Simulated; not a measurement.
Records of electronic-structure calculations.

```
Is BaTi2Bi2O (P4/mmm) a stable metal?
1.0
     4.05237    0.00000    0.00000
     0.00000    4.05237    0.00000
     0.00000    0.00000    8.47441
Ba Ti Bi O
1 2 2 1
Direct
  0.50000 0.50000 0.50000
  0.00000 0.50000 0.00000
  0.50000 0.00000 0.00000
  0.00000 0.00000 0.24981
  0.00000 0.00000 0.75019
  0.50000 0.50000 0.00000
# method: DFT PBEsol, scalar-relativistic, plane waves, PAW; PAW set soft_1
# program: unnamed code
# settings of one run: cutoff 420 eV, 6×6×3 k-mesh, Methfessel-Paxton occupations, smearing width 0.2 eV, 2×2×1 q-mesh, PAW set soft 1
# cost: 5 runs, 3.8 min in all on 8 threads of Arm Neoverse V1, shared host (the runs of this entry)
# notes: This run has no spin polarisation, although Ti can carry a moment. The program’s warnings: eigensolver not converged, image ties in doubt and vibrations at or below zero. The q mesh has one point along an axis, so branches along it are rough. No spin–orbit coupling, which matters for Bi.
# phonon run of the rows without a label of their own: PBEsol, q 2×2×1, k 6×6×3
# softest mode on the q mesh: -122 cm⁻¹ at q = (0.5, 0.5, 0)
# highest frequency, solved or plainly interpolated: 544 cm⁻¹
```

[Logs are printed without paths, hosts, clocks, repeated set-up lines and the standing remarks that a program may print on its own settings, such as how far it seeks lower states.]

[Hosts, paths, dates, database ids (printed as entryN), source tags and the programs' standing remarks are cut or masked in the printed files.]
